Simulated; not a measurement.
# CaNiN: parallel and opposed starts, part 2 of 2

Wanted: the moments of CaNiN and the energy of each order that was tried.

Plane-wave spin-polarised DFT; first run at LDA with U = 3.6 eV on Ni d; each input names its own settings.

So far, largest site moment (μB): step 2 (order 1, typed as ferro ++) 0.182; step 5 (run 4 (antiferro q=(0,0,1/2) +−+−)) 0.184; step 6 (run 5 (antiferro q=(0,1/2,1/2) +−+−)) 0.223; step 7 (run 6 (ferro ++)) 0.182; step 8 (run 7 (antiferro q=(0,0,1/2) +−+−)) 0.184.

### 9. Start 8: antiferro +−

The same order again, its shells started from the orbital state of the lowest run.

input.yaml

```yaml
crystal:
  lattice:
    - [3.5809, 0.0, 0.0]
    - [0.0, 3.5809, 0.0]
    - [0.0, 0.0, 7.0096]
  atoms:
    - { symbol: Ca, position: [0.0, 0.0, 0.25] }
    - { symbol: Ca, position: [0.0, 0.0, 0.75] }
    - { symbol: Ni, position: [0.5, 0.5, 0.0], spin: 2.0 }
    - { symbol: Ni, position: [0.5, 0.5, 0.5], spin: -2.0 }
    - { symbol: "N", position: [0.0, 0.5, 0.0] }
    - { symbol: "N", position: [0.5, 0.0, 0.5] }
magnetization:
  spin_polarized: true
kpoints:
  mp_grid: { grid: [8, 8, 6] }
hamiltonian:
  xc: lda
  hubbard:
    occupation_matrices:
      a2_more:
        matrix:
          - [0.9352, 0.0, 0.0, 0.0704, 0.0]
          - [0.0, 0.916, 0.0, 0.0, 0.0]
          - [0.0, 0.0, 0.975, 0.0, 0.0]
          - [0.0704, 0.0, 0.0, 0.8541, 0.0]
          - [0.0, 0.0, 0.0, 0.0, 0.8874]
      a2_less:
        matrix:
          - [0.9299, 0.0, 0.0, 0.0747, 0.0]
          - [0.0, 0.7965, 0.0, 0.0, 0.0]
          - [0.0, 0.0, 0.9726, 0.0, 0.0]
          - [0.0747, 0.0, 0.0, 0.8447, 0.0]
          - [0.0, 0.0, 0.0, 0.0, 0.8114]
      a3_more:
        matrix:
          - [0.9326, 0.0, 0.0, -0.0725, 0.0]
          - [0.0, 0.9739, 0.0, 0.0, 0.0]
          - [0.0, 0.0, 0.8544, 0.0, 0.0]
          - [-0.0725, 0.0, 0.0, 0.8491, 0.0]
          - [0.0, 0.0, 0.0, 0.0, 0.8533]
      a3_less:
        matrix:
          - [0.9326, 0.0, 0.0, -0.0725, 0.0]
          - [0.0, 0.9739, 0.0, 0.0, 0.0]
          - [0.0, 0.0, 0.8544, 0.0, 0.0]
          - [-0.0725, 0.0, 0.0, 0.8491, 0.0]
          - [0.0, 0.0, 0.0, 0.0, 0.8533]
    sites:
      - { site: 2, l: d, u_eff: 3.6, starting_ns: [{ spin: up, occupation_matrix: a2_more }, { spin: down, occupation_matrix: a2_less }] }
      - { site: 3, l: d, u_eff: 3.6, starting_ns: [{ spin: up, occupation_matrix: a3_less }, { spin: down, occupation_matrix: a3_more }] }
    projectors: ortho-atomic
scf:
  occupations: { method: fermi_dirac, width: 0.1 }
  lower_state_search: "off"
checkpoint:
  write: ground.run
  compress: false
  write_wavefunctions: false
  write_every: 100000
```

Command:

```console
dft run input.yaml --threads 4 --pin off --max-ram 8192MiB --backend cpu --events-out ev --progress --plain --runs-dir out
```

Wall time 19 s (4 threads of Arm Neoverse V2, shared host); peak memory 0.84 GiB.

The run ends antiferromagnetic, with moments up to 0.176 μB, 0.143 meV an atom above the first run in free energy.

It ends on the same state as the earlier run of this order.

### 10. Run 9 (antiferro q=(1/2,1/2,0) +−−+)

The same order again, its shells started from the orbital state of the lowest run.

Edit input.yaml of step 9 so:

```diff
@@ -2,4 +2,4 @@
   lattice:
-    - [3.5809, 0.0, 0.0]
-    - [0.0, 3.5809, 0.0]
+    - [7.1618, 0.0, 0.0]
+    - [3.5809, 3.5809, 0.0]
     - [0.0, 0.0, 7.0096]
@@ -7,7 +7,13 @@
     - { symbol: Ca, position: [0.0, 0.0, 0.25] }
+    - { symbol: Ca, position: [0.5, 0.0, 0.25] }
     - { symbol: Ca, position: [0.0, 0.0, 0.75] }
-    - { symbol: Ni, position: [0.5, 0.5, 0.0], spin: 2.0 }
-    - { symbol: Ni, position: [0.5, 0.5, 0.5], spin: -2.0 }
-    - { symbol: "N", position: [0.0, 0.5, 0.0] }
-    - { symbol: "N", position: [0.5, 0.0, 0.5] }
+    - { symbol: Ca, position: [0.5, 0.0, 0.75] }
+    - { symbol: Ni, position: [0.0, 0.5, 0.0], spin: 2.0 }
+    - { symbol: Ni, position: [0.5, 0.5, 0.0], spin: -2.0 }
+    - { symbol: Ni, position: [0.0, 0.5, 0.5], spin: -2.0 }
+    - { symbol: Ni, position: [0.5, 0.5, 0.5], spin: 2.0 }
+    - { symbol: "N", position: [0.75, 0.5, 0.0] }
+    - { symbol: "N", position: [0.25, 0.5, 0.0] }
+    - { symbol: "N", position: [0.25, 0.0, 0.5] }
+    - { symbol: "N", position: [0.75, 0.0, 0.5] }
 magnetization:
@@ -15,3 +21,3 @@
 kpoints:
-  mp_grid: { grid: [8, 8, 6] }
+  mp_grid: { grid: [4, 8, 6] }
 hamiltonian:
@@ -49,4 +55,6 @@
     sites:
-      - { site: 2, l: d, u_eff: 3.6, starting_ns: [{ spin: up, occupation_matrix: a2_more }, { spin: down, occupation_matrix: a2_less }] }
-      - { site: 3, l: d, u_eff: 3.6, starting_ns: [{ spin: up, occupation_matrix: a3_less }, { spin: down, occupation_matrix: a3_more }] }
+      - { site: 4, l: d, u_eff: 3.6, starting_ns: [{ spin: up, occupation_matrix: a2_more }, { spin: down, occupation_matrix: a2_less }] }
+      - { site: 5, l: d, u_eff: 3.6, starting_ns: [{ spin: up, occupation_matrix: a2_less }, { spin: down, occupation_matrix: a2_more }] }
+      - { site: 6, l: d, u_eff: 3.6, starting_ns: [{ spin: up, occupation_matrix: a3_less }, { spin: down, occupation_matrix: a3_more }] }
+      - { site: 7, l: d, u_eff: 3.6, starting_ns: [{ spin: up, occupation_matrix: a3_more }, { spin: down, occupation_matrix: a3_less }] }
     projectors: ortho-atomic
```

Wall time 27 s (4 threads); peak memory 1.4 GiB; 1.8 min of CPU time.

The run ends non-magnetic by the rule used here (no moment over 0.15 μB; the largest is 0.000), 0.490 meV an atom above the first run in free energy.

It ends on the same state as the earlier run of this order.

### 11. The states side by side

Lowest of the starts tried; no proof of the ground state; magnetic atoms are those with over 0.1 μB in the lowest state with moments; «order kept» is no where a typed moment turned over or fell under 0.15 μB. Ranking, by row:

| typed order | final state | order kept | energy over the lowest (meV an atom) | energy (meV a magnetic atom) | largest moment (μB) | net moment (μB a cell) | atoms |
| --- | --- | --- | --- | --- | --- | --- | --- |
| antiferro q=(0,1/2,1/2) +-+- | antiferromagnetic | no | 0 | 0 | 0.223 | 0 | 12 |
| ferro ++ | ferromagnetic | yes | 0.492 | 2.95 | 0.182 | 0.523 | 6 |
| antiferro q=(0,0,1/2) +-+- | antiferromagnetic | yes | 0.5 | 3.002 | 0.184 | 0 | 12 |
| antiferro +- | antiferromagnetic | yes | 0.634 | 3.805 | 0.176 | 0 | 6 |
| antiferro q=(1/2,1/2,0) +--+ | non-magnetic | no | 0.982 | 5.892 | 0 | 0 | 12 |

### 12. Summary of results

```yaml
lowest_state_found: antiferromagnetic (typed antiferro q=(0,1/2,1/2) +−+−)
largest_site_moment_in_that_state: 0.223 μB
net_moment_a_cell_in_that_state: 0 μB
next_state: ferromagnetic, 2.95 meV a magnetic atom higher
```

**Reading.** Of the runs that finished, the antiferromagnetic state from the start «antiferro q=(0,1/2,1/2) +−+−» lies lowest, with moments up to 0.223 μB, 2.9 meV a magnetic atom below the next, a ferromagnetic state. 2 of 5 starts lost or turned typed moments, so their energies belong to the state reached, not the one typed. These are free energies at a smearing of 0.1 eV; extrapolated to zero width the step to the next state is 5.11 meV a magnetic atom.

What this leaves open: The k meshes of the cells are not all equivalent, which blurs small differences. Only free energies at a smearing of 0.1 eV are compared; with states at the Fermi level the differences shift at zero width. Only 5 distinct collinear end states were compared; further patterns, canted and longer-period orders are not in the ranking. The cell is a database entry; whether it is the phase that this substance takes at low temperature was not checked, so the results belong to this structure alone. The program's own search for lower states was off in the run that this rests on.

[Logs and program files are shortened in this print: banners, set-up blocks, solver, clock and traceback lines can be left out without a mark of their own.]

[Logs are printed without paths, hosts, clocks, repeated set-up lines and the standing remarks that a program may print on its own settings, such as how far it seeks lower states.]

[Hosts, paths, dates, database ids (printed as entryN), source tags and the programs' standing remarks are cut or masked in the printed files.]

[Where a cell is said to come from a database of computed structures, the database is the Materials Project.]
